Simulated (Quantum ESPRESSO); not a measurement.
# How Na3BrO (Pm-3m) screens a charge (Quantum ESPRESSO)

Aim: the relaxed cell of Na3BrO (Pm-3m) and its electronic and static dielectric tensors, which screen a charged defect from its periodic copies.

Calculated with Quantum ESPRESSO 7.5; Quantum ESPRESSO plane-wave DFT, PBEsol, GBRV 1.5 PBEsol potentials.

**1. The structure**

It takes space group Pm-3m (No. 221, cubic). Conventional cell: a = 4.533 Å, b = 4.533 Å, c = 4.533 Å, α = 90.00°, β = 90.00°, γ = 90.00°. Nearest to Na lie 2 O at 2.27 Å and 4 Br at 3.21 Å and 8 Na at 3.21 Å. Nearest to Br lie 12 Na at 3.21 Å. Nearest to O lie 6 Na at 2.27 Å. Farther neighbours and most contacts between anions are not listed.

**2. Relaxing cell and atoms**

Linear response needs a structure at rest, so cell and atoms are relaxed first, and a last SCF run takes the basis of the final cell.

Contents of pw.in:

```
&CONTROL
  calculation = 'vc-relax'
  prefix = 'pwscf'
  outdir = './tmp'
  pseudo_dir = './pseudo'
  tprnfor = .true.
  tstress = .true.
  disk_io = 'low'
  nstep = 70
  forc_conv_thr = 0.00019
  etot_conv_thr = 0.0001
/
&SYSTEM
  ibrav = 0
  nat = 5
  ntyp = 3
  ecutwfc = 40
  ecutrho = 324
  nbnd = 24
  occupations = 'fixed'
/
&ELECTRONS
  conv_thr = 5d-09
  electron_maxstep = 100
  mixing_beta = 0.5
/
&IONS
  ion_dynamics = 'bfgs'
/
&CELL
  press_conv_thr = 0.3
/
ATOMIC_SPECIES
Na    22.9898 na_pbesol_v1.5.uspp.F.UPF
Br    79.9040 br_pbesol_v1.4.uspp.F.UPF
O     15.9990 o_pbesol_v1.2.uspp.F.UPF
CELL_PARAMETERS angstrom
   4.5331300000    0.0000000000    0.0000000000
   0.0000000000    4.5331300000    0.0000000000
   0.0000000000    0.0000000000    4.5331300000
ATOMIC_POSITIONS crystal
Na     0.0000000000    0.5000000000    0.5000000000
Na     0.5000000000    0.0000000000    0.5000000000
Na     0.5000000000    0.5000000000    0.0000000000
Br     0.0000000000    0.0000000000    0.0000000000
O      0.5000000000    0.5000000000    0.5000000000
K_POINTS automatic
6 6 6 0 0 0
```

The run is started by

```bash
> OMP_NUM_THREADS=1 mpirun -n 4 pw.x -nk 4 -in pw.in > pw.out
```

Log:

```text
[shortened: banners, details of potentials and solvers, and blank lines are left out]
     Message from routine setup:
     using ibrav=0 with symmetry is DISCOURAGED, use correct ibrav instead
     K-points division:     npool     =       4
     G-vector sticks info
     bravais-lattice index     =            0
     lattice parameter (alat)  =       8.5664  a.u.
     unit-cell volume          =     628.6242 (a.u.)^3
     number of atoms/cell      =            5
     number of atomic types    =            3
     number of electrons       =        40.00
     number of Kohn-Sham states=           24
     kinetic-energy cutoff     =      40.0000  Ry
     charge density cutoff     =     324.0000  Ry
     scf convergence threshold =      5.0E-09
     mixing beta               =       0.5000
     number of iterations used =            8  plain     mixing
     energy convergence thresh.=      1.0E-04
     force convergence thresh. =      1.9E-04
     press convergence thresh. =      3.0E-01
     Exchange-correlation= SLA  PW   PSX  PSC
                           (   1   4  10   8   0   0   0)
     nstep                     =           70
     crystal axes: (cart. coord. in units of alat)
               a(1) = (   1.000000   0.000000   0.000000 )
               a(2) = (   0.000000   1.000000   0.000000 )
               a(3) = (   0.000000   0.000000   1.000000 )
     PseudoPot. # 1 for Na read from file:
     na_pbesol_v1.5.uspp.F.UPF
     Pseudo is Ultrasoft, Zval =  9.0
[...]
PseudoPot. # 2 for Br read from file:
     br_pbesol_v1.4.uspp.F.UPF
     Pseudo is Ultrasoft + core correction, Zval =  7.0
[...]
PseudoPot. # 3 for O  read from file:
     o_pbesol_v1.2.uspp.F.UPF
     Pseudo is Ultrasoft + core correction, Zval =  6.0
[...]
atomic species   valence    mass     pseudopotential
     Na                9.00    22.98980     Na( 1.00)
     Br                7.00    79.90400     Br( 1.00)
     O                 6.00    15.99900     O ( 1.00)
     48 Sym. Ops., with inversion, found
     site n.     atom                  positions (alat units)
         1        Na     tau(   1) = (   0.0000000   0.5000000   0.5000000  )
         2        Na     tau(   2) = (   0.5000000   0.0000000   0.5000000  )
[...]
number of k points=    20
                       cart. coord. in units 2pi/alat
        k(    1) = (   0.0000000   0.0000000   0.0000000), wk =   0.0092593
        k(    2) = (   0.0000000   0.0000000   0.1666667), wk =   0.0555556
[...]
Dense  grid:    62093 G-vectors     FFT dimensions: (  50,  50,  50)
     Smooth grid:    21559 G-vectors     FFT dimensions: (  36,  36,  36)
     Check: negative core charge=   -0.000002
     starting charge      39.9807, renormalised to      40.0000
     Self-consistent Calculation
     iteration #  1     ecut=    40.00 Ry     beta= 0.50
     total energy              =    -358.17641839 Ry
     estimated scf accuracy    <       1.12817029 Ry
     iteration #  2     ecut=    40.00 Ry     beta= 0.50
[...]
total energy              =    -358.59291364 Ry
     estimated scf accuracy    <       0.00000012 Ry
     iteration # 12     ecut=    40.00 Ry     beta= 0.50
[...]
k = 0.0000 0.0000 0.0000 (  2721 PWs)   bands (ev):
   -46.5405 -46.5240 -46.5240 -18.7272 -18.7272 -18.7272 -18.6897 -18.6897
   -18.6897 -18.4970 -18.4970 -18.4970 -11.3601 -10.8822   0.6874   0.6874
[...]
k = 0.0000 0.0000 0.1667 (  2677 PWs)   bands (ev):
   -46.5395 -46.5250 -46.5240 -18.7254 -18.7239 -18.7239 -18.6912 -18.6912
   -18.6904 -18.5071 -18.4987 -18.4987 -11.3284 -10.8748   0.4509   0.7165
[...]
[... the bands of further k-points are left out ...]
     highest occupied, lowest unoccupied level (ev):     3.3982    5.3529
[...]
new trust radius        =       0.0044209883 bohr
[...]
new unit-cell volume =    630.28838 a.u.^3 (    93.39910 Ang^3 )
[...]
CELL_PARAMETERS (angstrom)
   4.537126612   0.000000000   0.000000000
   0.000000000   4.537126612   0.000000000
[...]
ATOMIC_POSITIONS (crystal)
Na               0.0000000000        0.5000000000        0.5000000000
Na               0.5000000000        0.0000000000        0.5000000000
[...]
Self-consistent Calculation
[...]
k = 0.0000 0.0000 0.0000 (  2721 PWs)   bands (ev):
[...]
k = 0.0000 0.0000 0.1664 (  2677 PWs)   bands (ev):
[...]
[... the bands of further k-points are left out ...]
     highest occupied, lowest unoccupied level (ev):     3.3550    5.2939
!    total energy              =    -358.59301337 Ry
[...]
convergence has been achieved in   6 iterations
     Forces acting on atoms (cartesian axes, Ry/au):
[...]
Total force =     0.000000     Total SCF correction =     0.000000
          total   stress  (Ry/bohr**3)                   (kbar)     P=        3.20
[...]
number of scf cycles    =   3
     number of bfgs steps    =   2
     enthalpy           old  =    -358.5929670150 Ry
     enthalpy           new  =    -358.5930133671 Ry
     CASE: enthalpy          _new < enthalpy          _old
     new trust radius        =       0.0073013804 bohr
[...]
new unit-cell volume =    634.87989 a.u.^3 (    94.07949 Ang^3 )
[...]
CELL_PARAMETERS (angstrom)
[...]
ATOMIC_POSITIONS (crystal)
[...]
Self-consistent Calculation
[...]
k = 0.0000 0.0000 0.0000 (  2721 PWs)   bands (ev):
[...]
k = 0.0000 0.0000 0.1659 (  2677 PWs)   bands (ev):
[...]
[... the bands of further k-points are left out ...]
     highest occupied, lowest unoccupied level (ev):     3.2854    5.1984
!    total energy              =    -358.59307605 Ry
[...]
convergence has been achieved in   6 iterations
     Forces acting on atoms (cartesian axes, Ry/au):
[...]
Total force =     0.000000     Total SCF correction =     0.000000
          total   stress  (Ry/bohr**3)                   (kbar)     P=        0.02
[...]
bfgs converged in   5 scf cycles and   4 bfgs steps
[...]
End of BFGS Geometry Optimization
     Final enthalpy           =    -358.5930760536 Ry
[...]
new unit-cell volume =    637.88488 a.u.^3 (    94.52479 Ang^3 )
[...]
CELL_PARAMETERS (angstrom)
[...]
ATOMIC_POSITIONS (crystal)
[...]
Self-consistent Calculation
[...]
c_bands:  1 eigenvalues not converged
     c_bands:  1 eigenvalues not converged
     c_bands:  1 eigenvalues not converged
[...]
End of self-consistent calculation
          k = 0.0000 0.0000 0.0000 (  2777 PWs)   bands (ev):
   -46.6784 -46.6629 -46.6629 -18.8621 -18.8621 -18.8621 -18.8271 -18.8271
   -18.8271 -18.6355 -18.6355 -18.6355 -11.4402 -10.9805   0.5961   0.5961
[...]
k = 0.0000 0.0000 0.1659 (  2737 PWs)   bands (ev):
   -46.6775 -46.6638 -46.6629 -18.8604 -18.8590 -18.8590 -18.8284 -18.8284
   -18.8277 -18.6449 -18.6371 -18.6371 -11.4098 -10.9738   0.3648   0.6246
[...]
[... the bands of further k-points are left out ...]
     highest occupied, lowest unoccupied level (ev):     3.2854    5.1984
!    total energy              =    -358.59308569 Ry
[...]
The total energy is the sum of the following terms:
     one-electron contribution =    -247.47775104 Ry
     hartree contribution      =     136.32240887 Ry
     xc contribution           =     -69.42483989 Ry
     ewald contribution        =    -178.01290364 Ry
     convergence has been achieved in  14 iterations
     Forces acting on atoms (cartesian axes, Ry/au):
     atom    1 type  1   force =     0.00000000    0.00000000    0.00000000
     atom    2 type  1   force =     0.00000000    0.00000000    0.00000000
[...]
Total force =     0.000000     Total SCF correction =     0.000000
          total   stress  (Ry/bohr**3)                   (kbar)     P=        0.07
   0.00000050   0.00000000   0.00000000            0.07        0.00        0.00
   0.00000000   0.00000050   0.00000000            0.00        0.07        0.00
[...]
JOB DONE.
```

Elapsed: 92 s, on 4 MPI ranks of Intel Xeon Platinum 8175M at 2.50GHz (Skylake/Cascade Lake), shared host; peak memory 0.6 GiB; 6.1 min of CPU time.

The volume goes from 93.15 to 94.52 Å³, a change of 1.5 %.

**3. Response to a field and to displacements**

After an SCF run on the relaxed cell, ph.x solves the response to a uniform field (electronic tensor, Born charges) and to each displacement at the zone centre; dynmat.x imposes the sum rule and adds the polar modes' share, which gives the static tensor.

Changes to pw.in since step 2:

```diff
@@ -1,3 +1,3 @@
 &CONTROL
-  calculation = 'vc-relax'
+  calculation = 'scf'
   prefix = 'pwscf'
@@ -6,7 +6,3 @@
   tprnfor = .true.
-  tstress = .true.
   disk_io = 'low'
-  nstep = 70
-  forc_conv_thr = 0.00019
-  etot_conv_thr = 0.0001
 /
@@ -26,8 +22,2 @@
 /
-&IONS
-  ion_dynamics = 'bfgs'
-/
-&CELL
-  press_conv_thr = 0.3
-/
 ATOMIC_SPECIES
@@ -37,5 +27,5 @@
 CELL_PARAMETERS angstrom
-   4.5331300000    0.0000000000    0.0000000000
-   0.0000000000    4.5331300000    0.0000000000
-   0.0000000000    0.0000000000    4.5331300000
+   4.5552816611    0.0000000000    0.0000000000
+   0.0000000000    4.5552816611    0.0000000000
+   0.0000000000    0.0000000000    4.5552816611
 ATOMIC_POSITIONS crystal
```

Contents of ph.in:

```
dielectric tensors
&INPUTPH
  prefix = 'pwscf'
  outdir = './tmp'
  tr2_ph = 1d-15
  epsil = .true.
  trans = .true.
  fildyn = 'dyn'
  alpha_mix(1) = 0.5
/
0.0 0.0 0.0
```

Contents of dynmat.in:

```
&INPUT
  fildyn = 'dyn'
  asr = 'crystal'
  lperm = .true.
/
```

The run is started by

```bash
> OMP_NUM_THREADS=1 mpirun -n 4 pw.x -nk 4 -in pw.in > pw.out
> OMP_NUM_THREADS=1 mpirun -n 4 ph.x -nk 4 -in ph.in > ph.out
> OMP_NUM_THREADS=1 dynmat.x -in dynmat.in > dynmat.out
```

Log:

```text
[shortened: banners, details of potentials and solvers, and blank lines are left out]
[banner, memory and clock lines left out]
     ./tmp/pwscf.save/
     IMPORTANT: XC functional enforced from input :
     Exchange-correlation= PBESOL
                           (   1   4  10   8   0   0   0)
     Any further DFT definition will be discarded
     Please, verify this is what you really want
     G-vector sticks info
     Check: negative core charge=   -0.000002
     Number and degeneracy of irreps per q-point
       N         xq(1)         xq(2)         xq(3)   N irreps
       1   0.000000000   0.000000000   0.000000000       5
        3   3   3   3   3
     Calculation of q =    0.0000000   0.0000000   0.0000000
     dielectric tensors
     bravais-lattice index     =            0
     lattice parameter (alat)  =       8.6082  a.u.
     unit-cell volume          =     637.8849 (a.u.)^3
     number of atoms/cell      =            5
     number of atomic types    =            3
     kinetic-energy cut-off    =      40.0000  Ry
     charge density cut-off    =     324.0000  Ry
     convergence threshold     =      1.0E-15
     beta                      =       0.5000
     number of iterations used =            4
     Exchange-correlation= PBESOL
                           (   1   4  10   8   0   0   0)
     crystal axes: (cart. coord. in units of alat)
               a(1) = (  1.0000  0.0000  0.0000 )
               a(2) = (  0.0000  1.0000  0.0000 )
               a(3) = (  0.0000  0.0000  1.0000 )
     Atoms inside the unit cell:
     site n.  atom      mass           positions (alat units)
        1  Na     22.9898   tau(    1) = (    0.00000    0.50000    0.50000  )
        2  Na     22.9898   tau(    2) = (    0.50000    0.00000    0.50000  )
        3  Na     22.9898   tau(    3) = (    0.50000    0.50000    0.00000  )
        4  Br     79.9040   tau(    4) = (    0.00000    0.00000    0.00000  )
        5  O      15.9990   tau(    5) = (    0.50000    0.50000    0.50000  )
     Computing dynamical matrix for
                    q = (   0.0000000   0.0000000   0.0000000 )
     49 Sym.Ops. (with q -> -q+G )
     G cutoff =  608.1539  (  62741 G-vectors)     FFT grid: ( 50, 50, 50)
     G cutoff =  300.3229  (  21879 G-vectors)  smooth grid: ( 36, 36, 36)
     number of k points=    20
                       cart. coord. in units 2pi/alat
        k(    1) = (   0.0000000   0.0000000   0.0000000), wk =   0.0092593
[... left out ...]
     PseudoPot. # 1 for Na read from file:
     na_pbesol_v1.5.uspp.F.UPF
     Pseudo is Ultrasoft, Zval =  9.0
[...]
PseudoPot. # 2 for Br read from file:
     br_pbesol_v1.4.uspp.F.UPF
     Pseudo is Ultrasoft + core correction, Zval =  7.0
[...]
PseudoPot. # 3 for O  read from file:
     o_pbesol_v1.2.uspp.F.UPF
     Pseudo is Ultrasoft + core correction, Zval =  6.0
[...]
Mode symmetry, O_h (m-3m)  point group:
     Electric field:
     Dielectric constant
     Born effective charges as d Force / d E
     Atomic displacements:
     There are    5 irreducible representations
     Representation     1      3 modes -  To be done
[... left out ...]
           atom    3  Na    Mean Z*:        1.04006
      Ex  (        1.11114        0.00000        0.00000 )
      Ey  (        0.00000        1.11114        0.00000 )
      Ez  (        0.00000        0.00000        0.89790 )
           atom    4  Br    Mean Z*:       -1.21959
      Ex  (       -1.21959        0.00000        0.00000 )
      Ey  (        0.00000       -1.21959        0.00000 )
      Ez  (        0.00000        0.00000       -1.21959 )
           atom    5  O     Mean Z*:       -1.89338
      Ex  (       -1.89338        0.00000        0.00000 )
      Ey  (        0.00000       -1.89338        0.00000 )
      Ez  (        0.00000        0.00000       -1.89338 )
          Effective charges Sum: Mean:        0.00721
              0.00721        0.00000        0.00000
[... left out ...]
          Effective charges (d Force / dE) in cartesian axis with asr applied:
           atom    1  Na    Mean Z*:        1.03862
      E*x (        0.89646        0.00000        0.00000 )
      E*y (        0.00000        1.10969        0.00000 )
      E*z (        0.00000        0.00000        1.10969 )
           atom    2  Na    Mean Z*:        1.03862
      E*x (        1.10969        0.00000        0.00000 )
      E*y (        0.00000        0.89646        0.00000 )
      E*z (        0.00000        0.00000        1.10969 )
           atom    3  Na    Mean Z*:        1.03862
      E*x (        1.10969        0.00000        0.00000 )
      E*y (        0.00000        1.10969        0.00000 )
      E*z (        0.00000        0.00000        0.89646 )
           atom    4  Br    Mean Z*:       -1.22103
      E*x (       -1.22103        0.00000        0.00000 )
      E*y (        0.00000       -1.22103        0.00000 )
      E*z (        0.00000        0.00000       -1.22103 )
           atom    5  O     Mean Z*:       -1.89482
      E*x (       -1.89482        0.00000        0.00000 )
      E*y (        0.00000       -1.89482        0.00000 )
      E*z (        0.00000        0.00000       -1.89482 )
     Representation #   1 modes #   1   2   3
     Self-consistent Calculation
[... left out ...]
     Self-consistent Calculation
[... left out ...]
          Dielectric constant in cartesian axis
          (       3.258424221       0.000000000       0.000000000 )
          (       0.000000000       3.258424221       0.000000000 )
          (       0.000000000       0.000000000       3.258424221 )
[... left out ...]
     freq (    1) =       0.091055 [THz] =       3.037284 [cm-1]
     freq (    2) =       0.091055 [THz] =       3.037284 [cm-1]
     freq (    3) =       0.091055 [THz] =       3.037284 [cm-1]
     freq (    4) =       2.554831 [THz] =      85.219975 [cm-1]
     freq (    5) =       2.554831 [THz] =      85.219975 [cm-1]
     freq (    6) =       2.554831 [THz] =      85.219975 [cm-1]
     freq (    7) =       3.281083 [THz] =     109.445150 [cm-1]
     freq (    8) =       3.281083 [THz] =     109.445150 [cm-1]
     freq (    9) =       3.281083 [THz] =     109.445150 [cm-1]
     freq (   10) =       6.194630 [THz] =     206.630618 [cm-1]
     freq (   11) =       6.194630 [THz] =     206.630618 [cm-1]
     freq (   12) =       6.194630 [THz] =     206.630618 [cm-1]
     freq (   13) =      11.151977 [THz] =     371.989896 [cm-1]
     freq (   14) =      11.151977 [THz] =     371.989896 [cm-1]
     freq (   15) =      11.151977 [THz] =     371.989896 [cm-1]
[... left out ...]
     freq (   1-   3) =          3.0  [cm-1]   --> T_1u G_15  G_4- I
     freq (   4-   6) =         85.2  [cm-1]   --> T_1u G_15  G_4- I
     freq (   7-   9) =        109.4  [cm-1]   --> T_2u G_25  G_5-
     freq (  10-  12) =        206.6  [cm-1]   --> T_1u G_15  G_4- I
     freq (  13-  15) =        372.0  [cm-1]   --> T_1u G_15  G_4- I
```

Run time: 12 min. Hardware: 4 MPI ranks; peak memory 0.54 GiB; 49 min of CPU time.

dynmat.x ends with

```
# mode   [cm-1]    [THz]      IR
    1     -0.00   -0.0000    0.0000
    2     -0.00   -0.0000    0.0000
    3      0.00    0.0000    0.0000
    4     85.39    2.5599    1.4563
    5     85.39    2.5599    1.4563
    6     85.39    2.5599    1.4563
    7    109.45    3.2811    0.0000
    8    109.45    3.2811    0.0000
    9    109.45    3.2811    0.0000
   10    206.51    6.1910    2.1471
   11    206.51    6.1910    2.1471
   12    206.51    6.1910    2.1471
   13    372.08   11.1547    5.2825
   14    372.08   11.1547    5.2825
   15    372.08   11.1547    5.2825

Electronic dielectric permittivity tensor (relative, adimensional)
         3.258424    0.000000    0.000000
         0.000000    3.258424    0.000000
         0.000000    0.000000    3.258424

 ... with zone-center polar mode contributions
         9.762072    0.000000   -0.000000
         0.000000    9.762072    0.000000
        -0.000000    0.000000    9.762072
```

Electronic dielectric tensor:

```
3.26 0.00 0.00
0.00 3.26 0.00
0.00 0.00 3.26
```

Static dielectric tensor:

```
9.76 0.00 0.00
0.00 9.76 0.00
0.00 0.00 9.76
```

Optical modes at the zone centre without the long-range field (cm⁻¹): 85, 85, 85, 109, 109, 109, 207, 207, 207, 372, 372, 372.

**4. What came out**

- electronic dielectric constant, mean: 3.26
- static dielectric constant, mean: 9.76
- lowest optical mode: 85 cm⁻¹
- highest optical mode without the long-range field: 372 cm⁻¹

**Reading.** The electrons alone screen by 3.26 on average and the ions raise this to 9.76, so the ions give 67 % of the static constant. All optical modes are real, so the cell is stable against zone-centre distortions; other wavevectors weren't tested. A semilocal functional tends to give too large an electronic constant, the mesh wasn't converged for it, and all is harmonic and at 0 K.

[Logs are printed without paths, hosts, clocks, repeated set-up lines and the standing remarks that a program may print on its own settings, such as how far it seeks lower states.]

[Hosts, paths, dates, database ids (printed as entryN), source tags and the programs' standing remarks are cut or masked in the printed files.]
